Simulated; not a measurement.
**ZrCrF6: parallel and opposed starts**

Wanted: the moments of ZrCrF6 and the energy of each order that was tried.

Calculated with an electronic-structure code; PBEsol with U = 2.8 eV on Cr d; plane-wave spin-polarised DFT, collinear, default PAW files, self-consistent single point.

## 1. Starting point

It takes space group Fm-3m (No. 225, cubic). The conventional cell has a = 8.318 Å, b = 8.318 Å, c = 8.318 Å, α = 90.00°, β = 90.00°, γ = 90.00°. Zr has 6 F at 2.04 Å nearest. Cr has 6 F at 2.12 Å nearest. F has 1 Zr at 2.04 Å and 1 Cr at 2.12 Å nearest. Farther neighbours and most contacts between anions are not listed.

Structure file:

```cif
data_structure
_symmetry_space_group_name_H-M 'Fm-3m'
_symmetry_Int_Tables_number 225
_cell_length_a 8.3176
_cell_length_b 8.3176
_cell_length_c 8.3176
_cell_angle_alpha 90.000
_cell_angle_beta 90.000
_cell_angle_gamma 90.000
_cell_volume 575.44
loop_
_atom_site_label
_atom_site_type_symbol
_atom_site_symmetry_multiplicity
_atom_site_Wyckoff_symbol
_atom_site_fract_x
_atom_site_fract_y
_atom_site_fract_z
_atom_site_occupancy
Zr1 Zr 4 b 0.50000 0.00000 0.00000 1
Cr1 Cr 4 a 0.00000 0.00000 0.00000 1
F1 F 24 e 0.50000 0.24565 0.00000 1
```

## 2. Run 1 (ferro +)

The first start has every moment pointing the same way.

File input.yaml:

```yaml
crystal:
  lattice:
    - [0.0, 4.158821, 4.158821]
    - [4.158821, 0.0, 4.158821]
    - [4.158821, 4.158821, 0.0]
  atoms:
    - { symbol: Zr, position: [0.5, 0.5, 0.5] }
    - { symbol: Cr, position: [0.0, 0.0, 0.0], spin: 3.0 }
    - { symbol: F, position: [0.745651, 0.254349, 0.745651] }
    - { symbol: F, position: [0.254349, 0.254349, 0.745651] }
    - { symbol: F, position: [0.254349, 0.745651, 0.254349] }
    - { symbol: F, position: [0.254349, 0.745651, 0.745651] }
    - { symbol: F, position: [0.745651, 0.254349, 0.254349] }
    - { symbol: F, position: [0.745651, 0.745651, 0.254349] }
magnetization:
  spin_polarized: true
kpoints:
  mp_grid: { grid: [6, 6, 6] }
hamiltonian:
  xc: pbesol
  hubbard:
    sites: [{ species: Cr, l: d, u_eff: 2.8 }]
    projectors: ortho-atomic
scf:
  occupations: { method: fermi_dirac, width: 0.1 }
checkpoint:
  write: ground.run
  compress: false
  write_wavefunctions: false
  write_every: 100000
output:
  write_density: true
  write_potential: true
  elf: true
  volumetric_format: npy
```

Launch:

```bash
> dft run input.yaml --threads 4 --pin off --max-ram 8192MiB --backend cpu --events-out ev --progress --plain --runs-dir out
```

Numbers of over 12 decimals in the logs are rounded to 6 here.

The program printed:

```text
Engine: dft, aarch64-unknown-linux-gnu
Pseudopotentials: kind: paw
Pseudopotential: Zr, paw, valence charge 12, recommended cutoff 420 eV (normal), Zr.paw
Pseudopotential: Cr, paw, valence charge 14, recommended cutoff 420 eV (normal), Cr.paw
Pseudopotential: F, paw, valence charge 7, recommended cutoff 420 eV (normal), F.paw
Functional definition: PBEsol
  exchange = pbesol_x
  correlation = pbesol_c
Crystal: 8 atoms, lattice volume = 143.860 Å³
Basis set: ecut = 420 eV, 2741 PW (Γ)
Bands: 44, of which v1, the nominal top of the filled ones, is band 34 counted from 1 (33 counted from 0)
Symmetry: 48 space group operations
Space group: Fm-3m (ITA 225), of the structure as read, at distance tolerance 5.2e-5 Å
Magnetic group: BNS 225.116 (UNI 1618), of the structure as read, at distance tolerance 5.2e-5 Å
k-points: 16 of 216
Non-local potential: Zr, projectors of the file, l = 0: 3, l = 1: 2, l = 2: 2, l = 3: 2
Non-local potential: Cr, projectors of the file, l = 0: 3, l = 1: 2, l = 2: 3, l = 3: 1
Non-local potential: F, projectors of the file, l = 0: 2, l = 1: 2, l = 2: 1
PAW form: soft (Blöchl's): semilocal exchange-correlation on the pseudo side does not see the compensation charge
PAW frozen core: Zr, regenerated for the run's functional, and the local potential with it (the file was generated under x = pbe(κ = 0.804, μ = 0.219515), c = pbe(β = 0.066725))
PAW frozen core: Cr, regenerated for the run's functional, and the local potential with it (the file was generated under x = pbe(κ = 0.804, μ = 0.219515), c = pbe(β = 0.066725))
PAW frozen core: F, regenerated for the run's functional, and the local potential with it (the file was generated under x = pbe(κ = 0.804, μ = 0.219515), c = pbe(β = 0.066725))
PAW one-centre angular grid: Zr, 590 points (default); XC on 64 Gauss nodes
PAW one-centre angular grid: Cr, 590 points (default); XC on 64 Gauss nodes
PAW one-centre angular grid: F, 110 points (default); XC on 64 Gauss nodes
Initial density: superposition of atomic densities (chi_scale 0.1, normalization cell, long waves kept (reshape's long-wave potential 0.02 eV rms))
Starting moments: Σ|m| = 3 μB on 1 of 8 sites
Initial wavefunctions: pseudopotential atomic-orbital guess
Functional: x = pbesol(κ = 0.804, μ = 0.123457), c = pbesol(β = 0.046)
SCF iter   1: F=—  HF=-12291.950199 eV  |F-HF|=—  |Δ(HF+E_count)|=         —  Δρ=1.00e-1 (↑1.00e-1 ↓5.91e-2)  dr2=3.23e1  dr2_m=1.33e0  M=4.128 μB ∫|m|=4.295 μB  β_m=1.00  ethr=3.10e-3  ⟨swp⟩=5.6  Hψ=5163  notcnv=0  defer=8
preconditioner: auto → none  [metal: Δε(μ)=0.083 eV  Ē_g=11.244 eV  σ=0.100 eV  W_gap=0.20  n_scr=26 (ndim 8)  ℏωp=22.3 eV  f_vac=0.254  D(μ)=3.45/eV (n_scr^D=14)  sad-step TF]
SCF iter   2: F=—  HF=-12287.002100 eV  |F-HF|=—  |Δ(HF+E_count)|=    4.95e0  Δρ=2.09e-2 (↑2.09e-2 ↓1.59e-2)  dr2=2.38e0  dr2_m=5.01e-2  M=4.000 μB ∫|m|=4.138 μB  β_m=1.00  ethr=3.10e-3  ⟨swp⟩=3.0  Hψ=3218  notcnv=0  defer=64
SCF iter   3: F=—  HF=-12286.945084 eV  |F-HF|=—  |Δ(HF+E_count)|=   5.70e-2  Δρ=1.02e-2 (↑1.02e-2 ↓7.85e-3)  dr2=5.53e-1  dr2_m=7.18e-3  M=4.000 μB ∫|m|=4.123 μB  β_m=1.00  ethr=3.10e-3  ⟨swp⟩=2.1  Hψ=1964  notcnv=0  defer=81
SCF iter   4: F=—  HF=-12287.122854 eV  |F-HF|=—  |Δ(HF+E_count)|=   1.78e-1  Δρ=5.74e-3 (↑5.74e-3 ↓3.01e-3)  dr2=4.40e-2  dr2_m=4.94e-3  M=4.000 μB ∫|m|=4.104 μB  β_m=0.30  ethr=8.13e-4  ⟨swp⟩=3.2  Hψ=3026  notcnv=0  defer=75
Mixer restart at iter 4: flushing history
spin-set hold released at iteration 4 (site moments contracting): the magnetisation degrees of freedom join the quasi-Newton model from the next iteration; the mixer history was flushed
SCF iter   5: F=—  HF=-12287.234096 eV  |F-HF|=—  |Δ(HF+E_count)|=   1.11e-1  Δρ=3.47e-3 (↑3.47e-3 ↓1.93e-3)  dr2=1.76e-2  dr2_m=1.68e-3  M=4.000 μB ∫|m|=4.103 μB  β_m=0.63  ethr=6.47e-5  ⟨swp⟩=2.3  Hψ=2765  notcnv=0  defer=52
SCF iter   6: F=—  HF=-12287.361684 eV  |F-HF|=—  |Δ(HF+E_count)|=   1.28e-1  Δρ=2.16e-3 (↑2.16e-3 ↓1.47e-3)  dr2=1.81e-2  dr2_m=4.13e-4  M=4.000 μB ∫|m|=4.099 μB  β_m=0.54  ethr=2.60e-5  ⟨swp⟩=2.2  Hψ=2729  notcnv=0  defer=52
SCF iter   7: F=—  HF=-12287.358192 eV  |F-HF|=—  |Δ(HF+E_count)|=   3.49e-3  Δρ=3.66e-4 (↑3.66e-4 ↓3.28e-4)  dr2=9.13e-4  dr2_m=2.52e-5  M=4.000 μB ∫|m|=4.099 μB  β_m=0.57  ethr=2.60e-5  ⟨swp⟩=2.4  Hψ=2328  notcnv=0  defer=52
SCF iter   8: F=—  HF=-12287.357887 eV  |F-HF|=—  |Δ(HF+E_count)|=   3.05e-4  Δρ=1.44e-4 (↑1.44e-4 ↓4.40e-5)  dr2=2.37e-5  dr2_m=7.35e-6  M=4.000 μB ∫|m|=4.099 μB  β_m=0.55  ethr=1.34e-6  ⟨swp⟩=2.3  Hψ=2386  notcnv=0  defer=52
SCF iter   9: F=—  HF=-12287.357872 eV  |F-HF|=—  |Δ(HF+E_count)|=   1.49e-5  Δρ=5.74e-5 (↑4.62e-5 ↓5.74e-5)  dr2=9.20e-6  dr2_m=2.08e-7  M=4.000 μB ∫|m|=4.099 μB  β_m=0.49  ethr=3.49e-8  ⟨swp⟩=2.0  Hψ=2512  notcnv=0  defer=52
[...]
SCF 1 converged in 11 iterations: F = -12287.357870 eV  dr2 = 2.02e-8
  greatest PAW one-centre occupation: 1.000 electrons in one spin orbital (limit 2), on the Cr atom at site 1 (counted from 0), in its partial waves of l = 0
Symmetry: 16 space group operations
k-points: 30 of 216
Initial density: read from a saved state, or passed on in memory by an earlier SCF of this step, an earlier step, the calling program or the single point that the run made first
Starting moments: Σ|m| = 3 μB on 1 of 8 sites; this step starts from the density that it was given
[...]
preconditioner: auto → Resta (q_TF=auto, 2.408 Å⁻¹)  ε∞=3.6  [insulator: Δε(μ)=1.741 eV  Ē_g=13.789 eV  σ=0.100 eV  W_gap=1.00  n_scr=26 (ndim 8)  ℏωp=22.3 eV  f_vac=0.326  D(μ)=0.00/eV (n_scr^D=0)  ε∞_Penn≈3.6]
spin=Collinear: Resta preconditioning applied to the charge; magnetization (m = ρ↑ − ρ↓) channel mixes plain (no charge-response kernel on spin).
[...]
SCF 2 converged in 6 iterations: F = -12287.588036 eV  dr2 = 1.51e-8
  greatest PAW one-centre occupation: 1.000 electrons in one spin orbital (limit 2), on the Cr atom at site 1 (counted from 0), in its partial waves of l = 1
[...]
spin=Collinear: Resta preconditioning applied to the charge; magnetization (m = ρ↑ − ρ↓) channel mixes plain (no charge-response kernel on spin).
[...]
SCF iter   5: F=-12287.603408 eV  HF=-12287.603408 eV  |F-HF|=2.67e-8  |Δ(HF+E_count)|=   2.10e-7  Δρ=3.29e-6 (↑3.07e-6 ↓3.29e-6)  dr2=3.03e-8  dr2_m=1.83e-9  M=4.000 μB ∫|m|=4.059 μB  ethr=1.47e-10  ⟨swp⟩=1.1  Hψ=7111  notcnv=0
SCF iter   6: F=-12287.603408 eV  HF=-12287.603408 eV  |F-HF|=2.66e-8  |Δ(HF+E_count)|=  5.09e-11  Δρ=3.28e-6 (↑3.06e-6 ↓3.28e-6)  dr2=3.02e-8  dr2_m=1.86e-9  M=4.000 μB ∫|m|=4.059 μB  ethr=4.45e-11  ⟨swp⟩=1.0  Hψ=7942  notcnv=0
SCF 3 converged in 6 iterations: F = -12287.603408 eV  dr2 = 3.02e-8
iter 1 solved again at ethr=5.69e-8 eV; its pass at ethr=3.10e-3 eV (dr2=3.87e-5 eV) is discarded
SCF iter   1: F=—  HF=-12287.603408 eV  |F-HF|=—  |Δ(HF+E_count)|=         —  Δρ=3.24e-6 (↑3.07e-6 ↓3.24e-6)  dr2=2.98e-8  dr2_m=1.99e-9  M=4.000 μB ∫|m|=4.059 μB  β_m=0.30  ethr=5.69e-8  ⟨swp⟩=3.1  Hψ=17292  notcnv=0
preconditioner: auto → Resta (q_TF=auto, 2.408 Å⁻¹)  ε∞=3.6  [insulator: Δε(μ)=1.187 eV  Ē_g=13.721 eV  σ=0.100 eV  W_gap=0.99  n_scr=26 (ndim 8)  ℏωp=22.3 eV  f_vac=0.326  D(μ)=0.01/eV (n_scr^D=0)  ε∞_Penn≈3.6]
spin=Collinear: Resta preconditioning applied to the charge; magnetization (m = ρ↑ − ρ↓) channel mixes plain (no charge-response kernel on spin).
SCF iter   2: F=-12287.603408 eV  HF=-12287.603408 eV  |F-HF|=3.20e-9  |Δ(HF+E_count)|=   1.81e-8  Δρ=1.51e-6 (↑1.12e-6 ↓1.51e-6)  dr2=4.51e-9  dr2_m=7.62e-10  M=4.000 μB ∫|m|=4.059 μB  ethr=4.38e-11  ⟨swp⟩=5.8  Hψ=7268  notcnv=0
SCF 4 converged in 2 iterations: F = -12287.603408 eV  dr2 = 4.51e-9
Symmetry: 8 space group operations
k-points: 46 of 216
Initial wavefunctions: those read from a saved state, or passed on in memory by an earlier step or the calling program
iter 1 solved again at ethr=6.53e-12 eV; its pass at ethr=1.47e-6 eV (dr2=4.44e-9 eV) is discarded
SCF iter   1: F=—  HF=-12287.603408 eV  |F-HF|=—  |Δ(HF+E_count)|=         —  Δρ=1.49e-6 (↑1.11e-6 ↓1.49e-6)  dr2=4.41e-9  dr2_m=7.57e-10  M=4.000 μB ∫|m|=4.059 μB  ethr=6.53e-12  ⟨swp⟩=1.0  Hψ=17387  notcnv=0
spin=Collinear: Resta preconditioning applied to the charge; magnetization (m = ρ↑ − ρ↓) channel mixes plain (no charge-response kernel on spin).
SCF iter   2: F=—  HF=-12287.603408 eV  |F-HF|=—  |Δ(HF+E_count)|=   6.43e-7  Δρ=3.12e-5 (↑3.12e-5 ↓2.17e-5)  dr2=2.84e-6  dr2_m=9.80e-8  M=4.000 μB ∫|m|=4.059 μB  ethr=1.47e-6  ⟨swp⟩=1.0  Hψ=11700  notcnv=0
SCF iter   3: F=—  HF=-12287.603408 eV  |F-HF|=—  |Δ(HF+E_count)|=   6.67e-7  Δρ=4.08e-6 (↑4.08e-6 ↓3.07e-6)  dr2=3.74e-8  dr2_m=2.73e-9  M=4.000 μB ∫|m|=4.059 μB  ethr=1.47e-10  ⟨swp⟩=1.8  Hψ=8941  notcnv=0
SCF iter   4: F=-12287.603408 eV  HF=-12287.603408 eV  |F-HF|=2.51e-10  |Δ(HF+E_count)|=   2.22e-8  Δρ=2.93e-7 (↑2.93e-7 ↓2.28e-7)  dr2=2.81e-10  dr2_m=3.18e-12  M=4.000 μB ∫|m|=4.059 μB  ethr=8.07e-11  ⟨swp⟩=1.0  Hψ=8464  notcnv=0
an SCF along what the orbitals of the run's state read of its open shells (or to have them read: on a GPU, or by another smearing), with 40 of the crystal's symmetry operations given up (46 k-points in place of 16), reached no lower state that the run goes on to. This is no proof of a minimum
WARN: The input density's exchange-correlation potential varies sharply where the density is thin. Do not read a vacuum level from v_tot or v_xc, or from such a field of the output density. On a cell that repeats whose density bears no net charge and no dipole along the vacuum's axis use v_es (v_loc + v_h of the components); under efield.dipole_correction with no amplitude use v_es + v_field, which holds any external [...]
SCF converged after 2 iterations
Magnetization: 4.0000 μB (36.0000 up, 32.0000 down)
Absolute magnetization: 4.0585 μB (∫|ρ↑−ρ↓|, with the PAW one-centre terms)
Spin contamination: 0.0073 ħ² per cell (⟨S²⟩ above its minimum at these occupations)
Per-site moments (μB) at R_I (Å): [(0.019833, 0.842835), (3.245179, 0.872678), (-0.00573852, 0.842835), (0.014221, 0.842835), (-0.00573852, 0.842835), (0.014221, 0.842835), (0.014221, 0.842835), (0.014221, 0.842835)]
Free energy (F): -12287.603408 eV
Harris-Foulkes:  -12287.603408 eV  (|F-HF|=3.20e-9)
Internal energy: -12287.602737 eV  (E = F + TS)
E sigma→0 (E₀):  -12287.603072 eV
Entropy (-TS):   -0.000671 eV (-0.084 meV/atom)
Fermi energy:    4.289533 eV
--- Per-component energies (eV) ---
  E_band       = -913.542784
  E_kinetic    = 1902.278341
  E_local      = -8094.193828  (includes V_loc(G=0)·N_el)
  E_nonlocal   = 606.507243
  E_hartree    = 3181.084286
  E_xc         = -764.465431
  E_vxc        = -967.512922  (∫ρ·V_xc dr)
  E_hubbard    = 0.617473  (on-site DFT+U / exact-exchange correction)
  E_vhub       = -4.828776  (the Hubbard potential's part of the band-sum identity)
  E_paw        = -5231.801510  (= ΣΔE_a)
  E_vpaw       = -717.977833  (= ΣTr[D̂ρ^β])
  E_aug_tail   = 0.012556  (compensation charges beyond the density's cutoff)
  E_ewald      = -3888.222244
  E_core_change = 0.580376  (= ΣΔE_core)
  E_smearing   = -0.000671  (= −TS)
  E_closure    = -0.000000  (closes the sum)
  Σ components = -12287.603408   (vs F -12287.603408, Δ=0.00e0)
--- Band table (eV; the first three rows and the last of 60) ---
  k-point 0 ↑: bands = [... 30 lower, -0.7328, -0.6164, 1.4726, 1.4726, 2.0265, 3.1739, 4.8569, 6.1379, ... 6 higher]
  k-point 1 ↑: bands = [... 30 lower, -0.7731, -0.6627, 1.5347, 1.5376, 2.0887, 3.2991, 4.9627, 6.1144, ... 6 higher]
  k-point 2 ↑: bands = [... 30 lower, -0.8844, -0.7768, 1.6501, 1.6570, 2.2065, 3.5467, 5.1855, 6.0594, ... 6 higher]
  k-point 29 ↓: bands = [... 30 lower, -1.1110, -0.5932, 5.9806, 6.1957, 6.1957, 7.3387, 7.8126, 7.8126, ... 6 higher]
Occupation matrices written to <dir>
```

It took 99 s on 4 threads of Arm Neoverse V1, shared host; peak memory 1.6 GiB.

Reading the cycles: dr2 is the Hartree energy of the density residual (eV), the measure of convergence; HF is the Harris–Foulkes estimate of the energy, which meets the free energy F at convergence.

Site moment by atom:

```
atom  site moment (μB)
 Zr1              0.02
 Cr2              3.25
  F3             -0.01
  F4              0.01
  F5             -0.01
  F6              0.01
  F7              0.01
  F8              0.01
```

The run ends ferromagnetic, with moments up to 3.25 μB.

Spin density in the ac plane of the conventional cell at fractional y = 0.000, with atoms of Zr and Cr and F within 0.2 Å of it.

Ten even steps from '0' (0.0 e/Å³) to '9' (5.0 e/Å³), each cell a mean:
```
73000000000000000000015
10000000000000000000001
00000000000000000000000
00000000000000000000000
00000000000000000000000
00000000000000000000000
00000000000000000000000
00000000000000000000000
00000000000000000000000
00000000000110000000000
00000000003751000000000
00000000004971000000000
00000000001430000000000
00000000000000000000000
00000000000000000000000
00000000000000000000000
00000000000000000000000
00000000000000000000000
00000000000000000000000
00000000000000000000000
00000000000000000000000
41000000000000000000003
94000000000000000000017
```
Columns run along a (8.3 Å), rows up along c (8.3 Å), edges of the conventional cell, whose origin can differ from the input's. Atoms in or near the plane, at fractional coordinates: Zr at (0.50, 0.00), Zr at (0.00, 0.50), Cr at (0.00, 0.00), Cr at (0.50, 0.50), F at (0.00, 0.25), F at (0.50, 0.75), F at (0.75, 0.00), F at (0.25, 0.50), F at (0.25, 0.00), F at (0.75, 0.50), F at (0.50, 0.25), F at (0.00, 0.75).

Valence density in the ac plane of the conventional cell at fractional y = 0.000, with atoms of Zr and Cr and F within 0.2 Å of it. It is the smooth field of the valence electrons, not physical close to the nuclei.

Ten steps, logarithmic in the rise over the least value, from '_' (0 e/Å³) to '@' (19 e/Å³), each cell a mean:
```
@@##--::++##%%++--==******++--==##%%**--::++%%
**==::..--==++--::::==++++--::::==++--::..--++
::....__........__..::----::..........____..::
--::..____________..--====::..____________::--
##++::____________::**####==..__________..--**
%%**--____________--##@@%%++..__________..++%%
##++::____________::++##**--..__________..==##
==--..____________..::==--::____________..::==
--::..__........__....::::..____..........::--
++==::::--====::..::==**++--..::--++==::::--++
****==--++%%##++::--##@@%%++::--**%%##==--++**
****==--**%%%%++::==%%@@@@**::==##@@##==--++**
**++--::==****==::::**%%##==..::++##**--::==**
==--....::----......::==--::....::--::....::==
--::..____________..::::::..______________::--
**==::____________..==++++::..__________..--++
%%**--____________--**%%##==..__________..++%%
%%**--____________--**%%%%==..__________..==##
++==..____________::==**++--..__________..--++
::::..____________..::----::______________..::
==::......----::....--====::....::--::....::--
%%**::::==****==::--++****==::--++**++::..==##
@@%%==::++%%%%**--==******++--==##%%##--::**@@
```
Columns run along a (8.3 Å), rows up along c (8.3 Å), edges of the conventional cell, whose origin can differ from the input's. Atoms in or near the plane, at fractional coordinates: Zr at (0.50, 0.00), Zr at (0.00, 0.50), Cr at (0.00, 0.00), Cr at (0.50, 0.50), F at (0.00, 0.25), F at (0.50, 0.75), F at (0.75, 0.00), F at (0.25, 0.50), F at (0.25, 0.00), F at (0.75, 0.50), F at (0.50, 0.25), F at (0.00, 0.75).

ELF in the ac plane of the conventional cell at fractional y = 0.000, with atoms of Zr and Cr and F within 0.2 Å of it. It is the smooth field of the valence electrons, not physical close to the nuclei.

Ten even steps from '_' (0.00) to '@' (0.91), each cell a mean:
```
@@##::--%%####%%--++%%++**##--**%%##%%++..==%%
++--..::**%%%%##::--**####++..++%%%%##--..::==
....____::++++--__..::----..__::==++==..__....
**++::____....____--++****==..__....____..--++
%%%%**::________::**%%##%%%%==__________==##%%
**%%##--________--##%%**##%%++..______..++%%##
##%%**::________::**%%%%%%##==________..==%%%%
****--____....____::++**++==..____..____::++**
--::____--++++::____........__..==++==..__..--
##**::::##%%%%**....--++==::..==##%%%%==..++##
++%%++--%%##%%##::::##@@%%==..++%%##%%**--##**
::##++==%%**##%%----##@@@@++..**%%**##**--##++
##%%==--##%%%%##::::++####--..++%%%%%%++::**%%
++==....++####==..__::--::..__::**##**--..--++
==--..__..----..__..::--::..____::--::____::--
####++..________..==##%%##**::__________--##%%
**%%##--________--##%%##%%%%++..______..++%%##
##%%##--________--##%%**##%%++..______..++%%##
%%##==..________..++##%%%%##--__________::**%%
--::..__..----..__..--==--::____::--::____::--
::..__..==####++....==++++::__--**##**::__..::
##++..::##%%%%##--==%%##%%**::**%%%%%%++..--##
@@##::--%%##**##==++##::++##--**##**%%**..++@@
```
Columns run along a (8.3 Å), rows up along c (8.3 Å), edges of the conventional cell, whose origin can differ from the input's. Atoms in or near the plane, at fractional coordinates: Zr at (0.50, 0.00), Zr at (0.00, 0.50), Cr at (0.00, 0.00), Cr at (0.50, 0.50), F at (0.00, 0.25), F at (0.50, 0.75), F at (0.75, 0.00), F at (0.25, 0.50), F at (0.25, 0.00), F at (0.75, 0.50), F at (0.50, 0.25), F at (0.00, 0.75).

(Part 1 of 2 ends here.)

[Logs and program files are shortened in this print: banners, set-up blocks, solver, clock and traceback lines can be left out without a mark of their own.]

[Logs are printed without paths, hosts, clocks, repeated set-up lines and the standing remarks that a program may print on its own settings, such as how far it seeks lower states.]

[Hosts, paths, dates, database ids (printed as entryN), source tags and the programs' standing remarks are cut or masked in the printed files.]

[Where a cell is said to come from a database of computed structures, the database is the Materials Project.]
